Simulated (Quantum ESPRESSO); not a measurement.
# The valence band of KPF6 as photoemission sees it, part 10 of 14

Aim: the valence spectrum of KPF6 from He I to hard X-rays, and which orbitals make each feature.

Quantum ESPRESSO 7.5; DFT, LDA, plane waves, ultrasoft GBRV pseudopotentials, scalar-relativistic.

So far. Step 6 (A coarser DOS mesh: self-consistent run): The run ends at a pressure of -2.11 GPa, with forces up to 0.058 eV/Å. Step 9 (Another volume: self-consistent run): The run ends at a pressure of 7.92 GPa, with forces up to 1.8 eV/Å.

### 11. Projected DOS and spectra

projwfc.x splits the states by atom and shell, which the spectra need, since each shell has its own cross section.

The input, projwfc.in:

```
&projwfc
  prefix = 'pes'
  outdir = './tmp'
  filpdos = 'pes'
  ngauss = 0
  degauss = 0.00735
  DeltaE = 0.05
  Emin = -25.5
  Emax = 16.5
/
```

Command:

```bash
OMP_NUM_THREADS=1 mpirun -n 4 projwfc.x -nk 4 -in projwfc.in > projwfc.out
```

The log of the run:

```text
[banner, memory and clock lines left out]
Program PROJWFC v.7.5 starts

          URL

     ./tmp/pes.save/

     IMPORTANT: XC functional enforced from input :
     Exchange-correlation= PZ
                           (   1   1   0   0   0   0   0)
     Any further DFT definition will be discarded
     Please, verify this is what you really want

     G-vector sticks info

     Gaussian broadening (read from input): ngauss,degauss=   0    0.007350

     Calling projwave ....

  Problem Sizes
  natomwfc =           36
  nbnd     =           48
  nkstot   =          116
  npwx     =         2868
  nkb      =           84

     Atomic states used for projection
     (read from pseudopotential files):

     state #   1: atom   1 (K  ), wfc  1 (l=0 m= 1)
     state #   2: atom   1 (K  ), wfc  2 (l=1 m= 1)
     state #   3: atom   1 (K  ), wfc  2 (l=1 m= 2)
     state #   4: atom   1 (K  ), wfc  2 (l=1 m= 3)
     state #   5: atom   1 (K  ), wfc  3 (l=0 m= 1)
     state #   6: atom   1 (K  ), wfc  4 (l=1 m= 1)
     state #   7: atom   1 (K  ), wfc  4 (l=1 m= 2)
     state #   8: atom   1 (K  ), wfc  4 (l=1 m= 3)
     state #   9: atom   2 (P  ), wfc  1 (l=0 m= 1)
     state #  10: atom   2 (P  ), wfc  2 (l=1 m= 1)
     state #  11: atom   2 (P  ), wfc  2 (l=1 m= 2)
     state #  12: atom   2 (P  ), wfc  2 (l=1 m= 3)
     state #  13: atom   3 (F  ), wfc  1 (l=0 m= 1)
     state #  14: atom   3 (F  ), wfc  2 (l=1 m= 1)
     state #  15: atom   3 (F  ), wfc  2 (l=1 m= 2)
     state #  16: atom   3 (F  ), wfc  2 (l=1 m= 3)
     state #  17: atom   4 (F  ), wfc  1 (l=0 m= 1)
     state #  18: atom   4 (F  ), wfc  2 (l=1 m= 1)
     state #  19: atom   4 (F  ), wfc  2 (l=1 m= 2)
     state #  20: atom   4 (F  ), wfc  2 (l=1 m= 3)
     state #  21: atom   5 (F  ), wfc  1 (l=0 m= 1)
     state #  22: atom   5 (F  ), wfc  2 (l=1 m= 1)
     state #  23: atom   5 (F  ), wfc  2 (l=1 m= 2)
     state #  24: atom   5 (F  ), wfc  2 (l=1 m= 3)
     state #  25: atom   6 (F  ), wfc  1 (l=0 m= 1)
     state #  26: atom   6 (F  ), wfc  2 (l=1 m= 1)
     state #  27: atom   6 (F  ), wfc  2 (l=1 m= 2)
     state #  28: atom   6 (F  ), wfc  2 (l=1 m= 3)
     state #  29: atom   7 (F  ), wfc  1 (l=0 m= 1)
     state #  30: atom   7 (F  ), wfc  2 (l=1 m= 1)
     state #  31: atom   7 (F  ), wfc  2 (l=1 m= 2)
     state #  32: atom   7 (F  ), wfc  2 (l=1 m= 3)
     state #  33: atom   8 (F  ), wfc  1 (l=0 m= 1)
     state #  34: atom   8 (F  ), wfc  2 (l=1 m= 1)
     state #  35: atom   8 (F  ), wfc  2 (l=1 m= 2)
     state #  36: atom   8 (F  ), wfc  2 (l=1 m= 3)

 k =   0.0000000000  0.0000000000  0.0000000000
==== e(   1) =   -24.06051 eV ====
     psi = 0.923*[#   1]+0.026*[#   5]+0.013*[#   9]+0.006*[#  13]+0.006*[#  17]
          +0.006*[#  21]+0.006*[#  25]+0.006*[#  29]+0.006*[#  33]
    |psi|^2 = 1.000
==== e(   2) =   -23.09968 eV ====
     psi = 0.185*[#   9]+0.105*[#   5]+0.094*[#  13]+0.094*[#  17]+0.094*[#  21]
          +0.094*[#  25]+0.094*[#  29]+0.094*[#  33]+0.070*[#   1]+0.008*[#  20]
          +0.008*[#  32]+0.006*[#  15]+0.006*[#  23]+0.006*[#  27]+0.006*[#  35]
          +0.004*[#  14]+0.004*[#  18]+0.004*[#  22]+0.004*[#  26]+0.004*[#  30]
          +0.004*[#  34]+0.002*[#  16]+0.002*[#  24]+0.002*[#  28]+0.002*[#  36]

    |psi|^2 = 0.998
==== e(   3) =   -20.58911 eV ====
     psi = 0.183*[#  10]+0.132*[#  13]+0.132*[#  17]+0.132*[#  21]+0.132*[#  25]
          +0.132*[#  29]+0.132*[#  33]+0.003*[#  20]+0.003*[#  32]+0.003*[#   6]
          +0.002*[#  15]+0.002*[#  23]+0.002*[#  27]+0.002*[#  35]
    |psi|^2 = 0.997
==== e(   4) =   -20.48393 eV ====
     psi = 0.132*[#  13]+0.132*[#  17]+0.132*[#  21]+0.132*[#  25]+0.132*[#  29]
          +0.132*[#  33]+0.089*[#  11]+0.089*[#  12]+0.002*[#  14]+0.002*[#  18]
          +0.002*[#  22]+0.002*[#  26]+0.002*[#  30]+0.002*[#  34]+0.002*[#  20]
          +0.002*[#  32]+0.001*[#  15]+0.001*[#  23]+0.001*[#  27]+0.001*[#  35]

    |psi|^2 = 0.998
==== e(   5) =   -20.48393 eV ====
     psi = 0.132*[#  13]+0.132*[#  17]+0.132*[#  21]+0.132*[#  25]+0.132*[#  29]
          +0.132*[#  33]+0.089*[#  11]+0.089*[#  12]+0.002*[#  14]+0.002*[#  18]
          +0.002*[#  22]+0.002*[#  26]+0.002*[#  30]+0.002*[#  34]+0.002*[#  20]
          +0.002*[#  32]+0.001*[#  15]+0.001*[#  23]+0.001*[#  27]+0.001*[#  35]

    |psi|^2 = 0.998
==== e(   6) =   -19.45580 eV ====
     psi = 0.164*[#  13]+0.164*[#  17]+0.164*[#  21]+0.164*[#  25]+0.164*[#  29]
          +0.164*[#  33]+0.001*[#  20]+0.001*[#  32]
    |psi|^2 = 0.994
==== e(   7) =   -19.45580 eV ====
     psi = 0.164*[#  13]+0.164*[#  17]+0.164*[#  21]+0.164*[#  25]+0.164*[#  29]
          +0.164*[#  33]+0.001*[#  20]+0.001*[#  32]
    |psi|^2 = 0.994
==== e(   8) =    -7.75679 eV ====
     psi = 0.469*[#   3]+0.469*[#   4]+0.015*[#   7]+0.015*[#   8]+0.004*[#  19]
          +0.004*[#  31]+0.003*[#  16]+0.003*[#  24]+0.003*[#  28]+0.003*[#  36]
          +0.001*[#  11]+0.001*[#  12]+0.001*[#  15]+0.001*[#  23]+0.001*[#  27]
          +0.001*[#  35]
    |psi|^2 = 1.000
==== e(   9) =    -7.75679 eV ====
     psi = 0.469*[#   3]+0.469*[#   4]+0.015*[#   7]+0.015*[#   8]+0.004*[#  19]
          +0.004*[#  31]+0.003*[#  16]+0.003*[#  24]+0.003*[#  28]+0.003*[#  36]
          +0.001*[#  11]+0.001*[#  12]+0.001*[#  15]+0.001*[#  23]+0.001*[#  27]
          +0.001*[#  35]
    |psi|^2 = 1.000
==== e(  10) =    -7.71766 eV ====
     psi = 0.975*[#   2]+0.020*[#   6]
    |psi|^2 = 1.000
==== e(  11) =    -7.47488 eV ====
     psi = 0.172*[#   9]+0.065*[#  20]+0.065*[#  32]+0.053*[#   5]+0.048*[#  15]
          +0.048*[#  23]+0.048*[#  27]+0.048*[#  35]+0.036*[#  14]+0.036*[#  18]
[...]
|psi|^2 = 0.993
==== e(  12) =    -4.81814 eV ====
     psi = 0.127*[#  20]+0.127*[#  32]+0.120*[#  10]+0.096*[#  15]+0.096*[#  23]
[...]
+0.001*[#  22]+0.001*[#  26]+0.001*[#  30]+0.001*[#  34]
    |psi|^2 = 0.992
==== e(  13) =    -4.25771 eV ====
     psi = 0.064*[#  11]+0.064*[#  12]+0.056*[#  14]+0.056*[#  18]+0.056*[#  22]
[...]
+0.018*[#  33]+0.009*[#   3]+0.009*[#   4]
    |psi|^2 = 0.991
==== e(  14) =    -4.25771 eV ====
     psi = 0.064*[#  11]+0.064*[#  12]+0.056*[#  14]+0.056*[#  18]+0.056*[#  22]
[...]
+0.018*[#  33]+0.009*[#   3]+0.009*[#   4]
    |psi|^2 = 0.991
==== e(  15) =    -3.12183 eV ====
     psi = 0.107*[#  14]+0.107*[#  18]+0.107*[#  22]+0.107*[#  26]+0.107*[#  30]
[...]
+0.014*[#  36]
    |psi|^2 = 0.976
==== e(  16) =    -2.99404 eV ====
     psi = 0.123*[#  19]+0.123*[#  31]+0.095*[#  16]+0.095*[#  24]+0.095*[#  28]
[...]
+0.026*[#  34]+0.013*[#  20]+0.013*[#  32]
[...]
+0.002*[#  20]+0.002*[#  32]
[...]
+0.002*[#  15]+0.002*[#  23]+0.002*[#  27]+0.002*[#  35]
[...]
+0.034*[#  36]+0.009*[#  19]+0.009*[#  31]+0.002*[#   5]
[...]
+0.001*[#   8]
[...]
+0.002*[#   6]
[...]
psi = 0.003*[#   7]+0.003*[#   8]+0.001*[#  11]+0.001*[#  12]
[...]
+0.004*[#   7]+0.004*[#   8]
[...]
+0.002*[#   5]
[...]
psi = 0.006*[#   7]+0.006*[#   8]+0.003*[#  11]+0.003*[#  12]
[...]
+0.004*[#  28]+0.004*[#  36]
[...]
psi = 0.008*[#   9]+0.002*[#   6]+0.002*[#   5]
[...]
psi = 0.002*[#   7]+0.002*[#   8]
[...]
psi = 0.026*[#   6]+0.002*[#  10]
[...]
k =  -0.0000000000 -0.2483711662  0.0790179816
[...]
+0.004*[#  33]+0.002*[#   6]
[...]
+0.003*[#  23]+0.003*[#  27]+0.003*[#  35]+0.001*[#   6]
[...]
+0.001*[#  27]+0.001*[#  35]
[...]
+0.001*[#  27]+0.001*[#  35]
[...]
+0.001*[#  12]
[...]
+0.001*[#  15]+0.001*[#  23]+0.001*[#  27]+0.001*[#  35]
[...]
+0.001*[#   6]
[...]
+0.002*[#  21]+0.002*[#  25]+0.002*[#  29]+0.002*[#  33]
[...]
+0.003*[#   3]+0.003*[#   4]
[...]
+0.001*[#   5]+0.001*[#  10]
[...]
+0.002*[#  30]+0.002*[#  34]
[...]
+0.001*[#  21]+0.001*[#  25]+0.001*[#  29]+0.001*[#  33]
[...]
psi = 0.007*[#   7]+0.007*[#   8]+0.006*[#  11]+0.006*[#  12]
[...]
+0.002*[#   7]+0.002*[#   8]
[...]
psi = 0.011*[#   7]+0.011*[#   8]+0.009*[#  11]+0.009*[#  12]
[...]
+0.002*[#  31]
[...]
psi = 0.004*[#   9]+0.002*[#  11]+0.002*[#  12]
[...]
+0.001*[#  27]+0.001*[#  35]
[...]
psi = 0.004*[#   7]+0.004*[#   8]
[...]
psi = 0.045*[#   6]+0.002*[#  10]
[...]
k =  -0.0000000000 -0.3725567493  0.1185269723
[...]
+0.001*[#  27]+0.001*[#  35]
[...]
+0.001*[#  31]
[...]
+0.002*[#   3]+0.002*[#   4]
[...]
+0.001*[#   7]+0.001*[#   8]
[...]
psi = 0.017*[#  11]+0.017*[#  12]+0.009*[#   7]+0.009*[#   8]
[...]
psi = 0.008*[#  11]+0.008*[#  12]+0.005*[#   7]+0.005*[#   8]
[...]
psi = 0.002*[#   7]+0.002*[#   8]
[...]
psi = 0.023*[#   6]
[...]
k =  -0.0000000000 -0.4967423324  0.1580359631
[...]
psi = 0.003*[#  11]+0.003*[#  12]
[...]
psi = 0.001*[#  11]+0.001*[#  12]
[...]
psi = 0.007*[#   6]+0.003*[#   9]+0.002*[#   7]+0.002*[#   8]
[...]
k =   0.0000000000  0.6209279155 -0.1975449539
[...]
psi = 0.988*[#   1]+0.003*[#  11]+0.003*[#  12]+0.001*[#  10]
[...]
+0.003*[#  20]+0.003*[#  32]
[...]
+0.111*[#  36]+0.053*[#  15]+0.053*[#  23]+0.053*[#  27]+0.053
[... cut ...]
[...]
+0.002*[#  34]+0.001*[#  10]
[...]
+0.002*[#  27]+0.002*[#  32]+0.002*[#  35]
[...]
psi = 0.003*[#  11]+0.003*[#  12]
[...]
psi = 0.003*[#  11]+0.003*[#  12]
[...]
+0.001*[#  34]
[...]
psi = 0.035*[#   7]+0.035*[#   8]+0.001*[#  11]+0.001*[#  12]
[...]
psi = 0.035*[#   7]+0.035*[#   8]+0.001*[#  11]+0.001*[#  12]
[...]
+0.001*[#  32]
[...]
k =   0.0000000000  1.1176702478  0.1185269723
[...]
+0.002*[#  36]
[...]
+0.003*[#  27]+0.003*[#  35]
[...]
+0.001*[#  35]
[...]
+0.001*[#  27]+0.001*[#  35]
[...]
+0.001*[#  27]+0.001*[#  35]
[...]
+0.003*[#  29]+0.003*[#  33]
[...]
+0.002*[#  15]+0.002*[#  23]+0.002*[#  27]+0.002*[#  35]
[...]
+0.001*[#   5]
[...]
+0.004*[#   8]+0.001*[#  11]+0.001*[#  12]
[...]
+0.016*[#  33]+0.002*[#  10]+0.001*[#   5]
[...]
+0.017*[#  33]
[...]
+0.004*[#   5]+0.004*[#   7]+0.004*[#   8]+0.002*[#   6]
[...]
+0.007*[#   7]+0.007*[#   8]
[...]
+0.001*[#  21]+0.001*[#  25]+0.001*[#  29]+0.001*[#  33]
[...]
+0.001*[#  31]
[...]
+0.003*[#  29]+0.003*[#  33]+0.001*[#  19]+0.001*[#  31]
[...]
+0.001*[#  21]+0.001*[#  25]+0.001*[#  29]+0.001*[#  33]
[...]
+0.029*[#  35]+0.002*[#  20]+0.002*[#  32]
[...]
+0.001*[#  26]+0.001*[#  30]+0.001*[#  34]
[...]
+0.025*[#  26]+0.025*[#  30]+0.025*[#  34]+0.003*[#   6]
[...]
+0.025*[#  26]+0.025*[#  30]+0.025*[#  34]
    |psi|^2 = 0.994
==== e(  26) =     0.88169 eV ====
     psi = 0.166*[#  19]+0.166*[#  31]+0.125*[#  16]+0.125*[#  24]+0.125*[#  28]
[...]
|psi|^2 = 0.999
==== e(  27) =     1.05989 eV ====
     psi = 0.085*[#  14]+0.085*[#  18]+0.085*[#  22]+0.085*[#  26]+0.085*[#  30]
[...]
+0.039*[#  36]+0.037*[#  19]+0.037*[#  31]
    |psi|^2 = 0.999
==== e(  28) =     1.07329 eV ====
     psi = 0.082*[#  14]+0.082*[#  18]+0.082*[#  22]+0.082*[#  26]+0.082*[#  30]
[...]
+0.040*[#  36]+0.037*[#  19]+0.037*[#  31]
    |psi|^2 = 0.999
==== e(  29) =    10.94210 eV ====
     psi = 0.312*[#   6]+0.174*[#   5]+0.130*[#   9]+0.032*[#  13]+0.032*[#  17]
[...]
+0.002*[#  16]+0.002*[#  24]+0.002*[#  28]+0.002*[#  36]
    |psi|^2 = 0.971
==== e(  30) =    11.96303 eV ====
     psi = 0.158*[#   5]+0.084*[#  10]+0.081*[#   6]+0.049*[#   7]+0.049*[#   8]
[...]
+0.002*[#  15]+0.002*[#  23]+0.002*[#  27]+0.002*[#  35]
    |psi|^2 = 0.558
==== e(  31) =    12.00484 eV ====
     psi = 0.319*[#   5]+0.136*[#   9]+0.009*[#  20]+0.009*[#  32]+0.008*[#  14]
[...]
+0.002*[#   7]+0.002*[#   8]
    |psi|^2 = 0.603
==== e(  32) =    12.72308 eV ====
     psi = 0.278*[#   6]+0.137*[#   9]+0.055*[#   5]+0.015*[#  11]+0.015*[#  12]
[...]
+0.008*[#  23]+0.008*[#  27]+0.008*[#  35]+0.004*[#  13]+0.004*[#  17]
          +0.004*[#  21]+0.004*[#  25]+0.004*[#  29]+0.004*[#  33]+0.003*[#   2]
          +0.003*[#  16]+0.003*[#  24]+0.003*[#  28]+0.003*[#  36]+0.002*[#  14]
          +0.002*[#  18]+0.002*[#  22]+0.002*[#  26]+0.002*[#  30]+0.002*[#  34]
          +0.001*[#  10]
    |psi|^2 = 0.626
==== e(  33) =    12.99610 eV ====
     psi = 0.095*[#   9]+0.067*[#  11]+0.067*[#  12]+0.061*[#   6]+0.007*[#  20]
          +0.007*[#  32]+0.006*[#  15]+0.006*[#  23]+0.006*[#  27]+0.006*[#  35]
          +0.005*[#  13]+0.005*[#  17]+0.005*[#  21]+0.005*[#  25]+0.005*[#  29]
          +0.005*[#  33]+0.003*[#  16]+0.003*[#  24]+0.003*[#  28]+0.003*[#  36]
          +0.003*[#  14]+0.003*[#  18]+0.003*[#  22]+0.003*[#  26]+0.003*[#  30]
          +0.003*[#  34]+
```

It took 2.6 s on 4 MPI ranks of Intel Xeon Platinum 8375C at 2.90GHz (Ice Lake), shared host; 10 s of CPU time.

Numbers from this step:

| Property | Result |
| --- | --- |
| gap from the DOS mesh | 7.928 eV |
| share of occupied states in no projected shell | 0.0073 of the occupied states in the window |

Maxima picked by a test of local sharpness, so broad peaks and shoulders can be missing; peaks within 0.45 eV of a curve's cut are left out. Valence peaks, by row, the first 40 of 45 rows:

```tsv
photon energy (eV)	binding energy (eV)	height (% of the maximum within 13 eV)	main shell	its share (%)
21.2	5.606	48.6	F 2p	96.72
21.2	3.906	66.64	F 2p	99.94
21.2	2.906	38.37	F 2p	99.95
21.2	1.406	100	F 2p	99.97
21.2	0.3065	74.42	F 2p	99.99
100	24.16	20.29	F 2s	75.13
100	21.66	63.34	F 2s	88.43
100	20.56	47.97	F 2s	98.23
100	8.856	51.04	K 3p	89.22
100	7.956	21.04	F 2p	68.64
100	5.606	52.91	F 2p	88.78
100	3.906	66.7	F 2p	99.74
100	2.906	38.69	F 2p	99.02
100	1.406	100	F 2p	99.86
100	0.3065	74.38	F 2p	99.94
1487	24.16	49.28	F 2s	81.21
1487	21.66	151.2	F 2s	97.23
1487	20.56	123.9	F 2s	99.82
1487	8.856	100	K 3p	97.35
1487	7.956	19.78	F 2s	49.47
1487	5.606	19.07	F 2s	56.08
1487	3.856	10.11	F 2p	95.83
1487	2.906	6.534	F 2p	85.38
1487	1.406	14.87	F 2p	97.82
1487	0.3065	10.93	F 2p	99.03
8048	24.16	116.5	F 2s	72.26
8048	21.66	312.5	F 2s	98.96
8048	20.56	260.5	F 2s	99.88
8048	8.856	100	K 3p	94.7
8048	7.956	38.73	F 2s	53.14
8048	5.556	26.48	F 2s	85.48
8048	3.906	4.749	F 2p	80.69
8048	2.856	4.214	F 2p	52.05
8048	1.456	6.463	F 2p	88.76
8048	0.3065	4.492	F 2p	95.32
9252	24.16	126.7	F 2s	71.5
9252	21.66	336.1	F 2s	99.03
9252	20.56	280.4	F 2s	99.89
9252	8.856	100	K 3p	94.25
9252	7.956	41.75	F 2s	53.07
```

Spectra as before, but with a recipe of its own (widths, and in some runs the light), which changes peak heights and what is resolved: Gaussian 0.2 eV, Lorentzian 0.1 eV plus 0 times the binding energy, unpolarised light, analyser at 60°, Fermi edge at 77 K; some photon energies differ too.

Side by side:

```tsv
quantity	this run	base run	difference
gap from the DOS mesh (eV)	7.928	7.288	0.640
```

The two runs differ clearly in the gap from the DOS mesh: 7.93 eV against 7.29 eV.

(Continued in part 11 of 14.)

[Logs are printed without paths, hosts, clocks, repeated set-up lines and the standing remarks that a program may print on its own settings, such as how far it seeks lower states.]

[Hosts, paths, dates, database ids (printed as entryN), source tags and the programs' standing remarks are cut or masked in the printed files.]

[Maps of the electrostatic potential energy from the unnamed code leave out the sawtooth potential of an applied field or a dipole correction, so their vacuum need not be flat; work functions include it.]

[Peak lists hold at most the 14 tallest peaks of each spectrum; further lines can be left out.]
